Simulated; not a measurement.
# AlN (F-43m): Cu_Al, q = −2, part 2 of 2

Wanted: the geometry of Cu_Al at charge −2 in AlN (F-43m), and the states that it brings. We take a cell of 54 host atoms with 1 Al taken out and 1 Cu put in.

Plane-wave PAW DFT, r2SCAN; relaxation and single points of a defect supercell at fixed charge in a uniform background.

So far: Set-up; Geometry, r2SCAN.

### 3. Single point on the relaxed structure

Level of this step: plane-wave PAW DFT, r2SCAN; single point of a charged defect supercell on the structure relaxed with r2SCAN; PAW set soft_1.

Defect states can disperse in a cell of this size, so the energy is taken again at a 2×2×2 shifted mesh, on the relaxed structure. This run also reports how far each state near the gap is spread.

The sampling is now a 2×2×2 shifted mesh.

qm2.point/input.yaml reads:

```yaml
crystal:
  checkpoint: "../qm2.relax.run"
  host: checkpoint
total_charge: -2
basis:
  ecutwfc: 500
  xc_grid: 2
hamiltonian:
  xc: r2scan
  pseudopotentials: { kind: paw, paw: { folder: soft_1 } }
kpoints:
  mp_grid: { grid: [2, 2, 2], shift: [0.5, 0.5, 0.5] }
scf:
  occupations: { method: fermi_dirac, width: 0.01 }
  max_iter: 60
output:
  forces: true
  eigenvalues: true
  charged_corrections:
    epsilon: 4.64
    static_epsilon: 8.51
    defect_position: [0.333333, 0.666667, 0.666667]
  eigenstates: { localisation: true }
  populations: true
checkpoint:
  read: "../qm2.relax.run"
  write: "../qm2.point.run"
  compress: false
  write_wavefunctions: false
  write_every: 100000
```

On the command line:

```console
> dft run input.yaml --threads 4 --pin off --max-ram 7536MiB --backend cpu --events-out ev --progress --plain --runs-dir out
```

Numbers of over 12 decimals in the logs are rounded to 6 here.

Log:

```text
[...]
Warning: at least one further symmetry operation maps every atom of the structure, as the run holds it, onto an atom to within 4.10e-5 (fractional), and is not used: no operation is sought that the atoms, as the run holds them, miss by more than 2.00e-5, [...]
crystal.checkpoint: the structure is that of <dir>, a `relax` run, at its step 7: its result, under r2scan at a charge of -2 e; 54 atoms read, 0 with a starting moment; crystal.structure_sha256 for this input is
[...]
Crystal: 54 atoms, lattice volume = 563.102 Å³
Basis set: ecut = 500 eV, 14331 PW (Γ), exchange–correlation on 144×144×144 points (8 copies of the dense FFT grid, shifted against one another)
Bands: 171, of which v1, the nominal top of the filled ones, is band 117 counted from 1 (116 counted from 0)
Symmetry: 1 space group operations
[...]
k-points: 4 of 8 (time reversal used)
[...]
Stability of the state it starts from, as read at its close in the unpolarized treatment: not read negative (Ritz values of 1 − χ₀K, real part plus size of imaginary part, from 1.1 to 2.8, by its mixing steps under no symmetry)
[...]
SCF iter   9: F=-31135.318756 eV  HF=-31135.318756 eV  |F-HF|=6.18e-10  |Δ(HF+E_count)|=   8.37e-9  Δρ=7.85e-7  dr2=2.29e-9  dr2_τ=1.59e-10  ethr=4.27e-11  ⟨swp⟩=4.0  Hψ=1650  notcnv=0
SCF 1 converged in 9 iterations: F = -31135.318756 eV  dr2 = 2.29e-9
[...]
SCF converged after 9 iterations
Free energy (F): -31135.318756 eV
[...]
Internal energy: -31135.318756 eV  (E = F + TS)
E sigma→0 (E₀):  -31135.318756 eV
Fermi energy:    10.218640 eV
[...]
--- Forces (eV/Å), atoms counted from 1 ---
  atom   1  Al     0.04559579     0.03652880     0.03706099
  atom   2  N     -0.04698670    -0.03505939    -0.03529118
  [... 2 atoms left out ...]
  atom   5  Al     0.05504254     0.01817635     0.05491825
  [... 7 atoms left out ...]
  atom  13  Al     0.05520041     0.05404473     0.01786776
  [... 4 atoms left out ...]
  atom  18  N     -0.07535149     0.08427321     0.08406180
  [... 2 atoms left out ...]
  atom  21  Al     0.05474260     0.01841326     0.05545632
  [... 1 atom left out ...]
  atom  23  Al     0.05456395     0.00237753     0.05573023
  [... 6 atoms left out ...]
  atom  30  N      0.08363059    -0.07501066     0.08511183
  [... 3 atoms left out ...]
  atom  34  N      0.08266100     0.08462558    -0.07418966
  atom  35  Cu    -0.06583236    -0.06601801    -0.06673779
  atom  36  N     -0.09702560    -0.09515130    -0.09579921
  [... 14 atoms left out ...]
  atom  51  Al     0.01968658     0.05419979     0.05405758
  [... 3 atoms left out ...]
  max |Σ_I F_I| component: 2.16e-3 eV/Å
--- Charged-cell corrections in eV (Makov–Payne, q = -2.000 e, ε = 4.640 of the electrons, 8.510 with the ions) ---
[...]
E_corr1          = +2.170906  (monopole, q²α_M/2εL)
  F Makov-Payne    = n/a  (the rows are of the electrons' constant alone; dft place-levels tells what screens the charge)
[...]
--- Band table (eV) ---
[...]
[... further k-points left out ...]
--- Löwdin populations: 54 sites ---
  site symbol       q [e]
     0     Al      1.9094
     1      N      6.0596
  [... 2 atoms left out ...]
     4     Al      1.9312
  [... 7 atoms left out ...]
    12     Al      1.9312
  [... 4 atoms left out ...]
    17      N      6.1259
  [... 2 atoms left out ...]
    20     Al      1.9313
  [... 1 atom left out ...]
    22     Al      1.9314
  [... 6 atoms left out ...]
    29      N      6.1259
  [... 3 atoms left out ...]
    33      N      6.1259
    34     Cu     18.1252
    35      N      6.1253
  [... 14 atoms left out ...]
    50     Al      1.9313
  [... 3 atoms left out ...]
  spilling = 0.008279 (of n_electrons = 234.000000)
```

Elapsed: 40 s, on 4 threads of Arm Neoverse V2, shared host; peak memory 2.6 GiB; 2.6 min of CPU time.

Under r2SCAN at a 2×2×2 shifted mesh the largest force component on this structure is 0.10 eV/Å.

States next to the filling edge at the first k-point, on the run's own zero (eigenstates.tsv). The participation number counts the atoms that a state is spread over, of 54; bands count from 0.

| spin | band | energy (eV) | occupation | participation | largest share on | share |
| --- | --- | --- | --- | --- | --- | --- |
| both | 111 | 6.696 | 2.00 | 14.9 | Cu35 | 0.17 |
| both | 112 | 8.407 | 2.00 | 1.4 | Cu35 | 0.86 |
| both | 113 | 8.407 | 2.00 | 1.4 | Cu35 | 0.86 |
| both | 114 | 9.080 | 2.00 | 2.2 | Cu35 | 0.66 |
| both | 115 | 9.183 | 2.00 | 2.5 | Cu35 | 0.61 |
| both | 116 | 9.183 | 2.00 | 2.5 | Cu35 | 0.61 |
| both | 117 | 11.892 | 0.00 | 47.9 | Al37 | 0.04 |
| both | 118 | 11.986 | 0.00 | 47.9 | Al7 | 0.03 |
| both | 119 | 11.986 | 0.00 | 47.9 | Al39 | 0.03 |
| both | 120 | 12.077 | 0.00 | 53.0 | N2 | 0.02 |
| both | 121 | 12.730 | 0.00 | 45.4 | Al19 | 0.03 |

Under r2SCAN at the first k-point of a 2×2×2 shifted mesh, the highest filled state is spread over 2 of 54 atoms, and the lowest empty one, 2.71 eV above it, is spread over 48 of 54 atoms.

Valence electrons by atom (Löwdin), nearest atoms first, with the excess over far atoms of the same element, which can also hold differences between inequivalent host sites (the log counts sites from 0):

| atom | distance from the centre (Å) | electrons | excess |
| --- | --- | --- | --- |
| Cu35 | 0.03 | 18.125 | - |
| N34 | 2.05 | 6.126 | 0.060 |
| N18 | 2.05 | 6.126 | 0.060 |
| N30 | 2.06 | 6.126 | 0.060 |
| N36 | 2.07 | 6.125 | 0.059 |
| Al21 | 3.06 | 1.931 | 0.021 |
| Al5 | 3.06 | 1.931 | 0.021 |
| Al23 | 3.06 | 1.931 | 0.021 |

From the caveats of place-levels on the r2SCAN run of this state at a 2×2×2 shifted mesh, each cut to its opening words:

- charge −2: it parts from the run that its charge is read beside by 2 carriers, of which the mean alone is read, by its potential at epsilon 4.64, taken for that of held [...]
- charge −2: its alignment with the host at atomic sites is doubtful: the mean over the far sites moves by +0.3121 eV from their farther parts to their nearer, more than [...]

### 4. Summary of results

| Quantity | Value |
| --- | --- |
| charge | −2 |
| total moment | none, the run has no spin polarisation |
| energy gained in the first finished relaxation of this state as set up | 2.80 eV, from the randomly displaced start |
| largest displacement from the ideal sites | 0.18 Å |
| neighbours of Cu35 | N 2.04, N 2.06, N 2.06, N 2.06, Al 3.04, Al 3.04, Al 3.04, Al 3.06, Al 3.06, Al 3.06, Al 3.06, Al 3.06, Al 3.06, Al 3.09 Å |
| correction by place-levels, image charge and alignment (r2SCAN) | 0.86 eV |
| move of Cu35 off its site | 0.03 Å |
| highest filled state at the first k-point | spread over 2 of 54 atoms |
| lowest empty state at the first k-point | 2.71 eV above it, spread over 48 of 54 atoms |

What this shows: At charge −2 the cell relaxes by 2.80 eV from its start (a figure that depends in part on that start) in its first finished relaxation; after the last one (r2SCAN) atoms stand up to 0.18 Å from the ideal sites; at the first k-point the highest filled state is spread over 2 of 54 atoms and the lowest empty one lies 2.71 eV above it. place-levels (r2SCAN) holds charge −2 at 0 μB, and puts (−1/−2) at 2.92 eV above the valence top, with a gap of 3.92 eV. The energy fell by 2.804 eV from the randomly displaced start; against the sites as typed, N36 ends farthest off, by 0.18 Å, once the mean shift is taken out. Against a neutral run at the same places, place-levels reads the difference in charge as narrow (1.08 Å where it is widest against the cell, wide from 1.31 Å); the carrier so read can be that of either run. What this leaves open: r2SCAN makes the gap too small and tends to spread out bound carriers.

[Logs are printed without paths, hosts, clocks, repeated set-up lines and the standing remarks that a program may print on its own settings, such as how far it seeks lower states.]

[Hosts, paths, dates, database ids (printed as entryN), source tags and the programs' standing remarks are cut or masked in the printed files.]

[A defect's name tells the site on which it was built; relaxed atoms can leave that site.]

[For some hosts the program warned that the k-mesh of the response run may be too coarse for force constants and the static dielectric constant; such warnings are not shown here.]
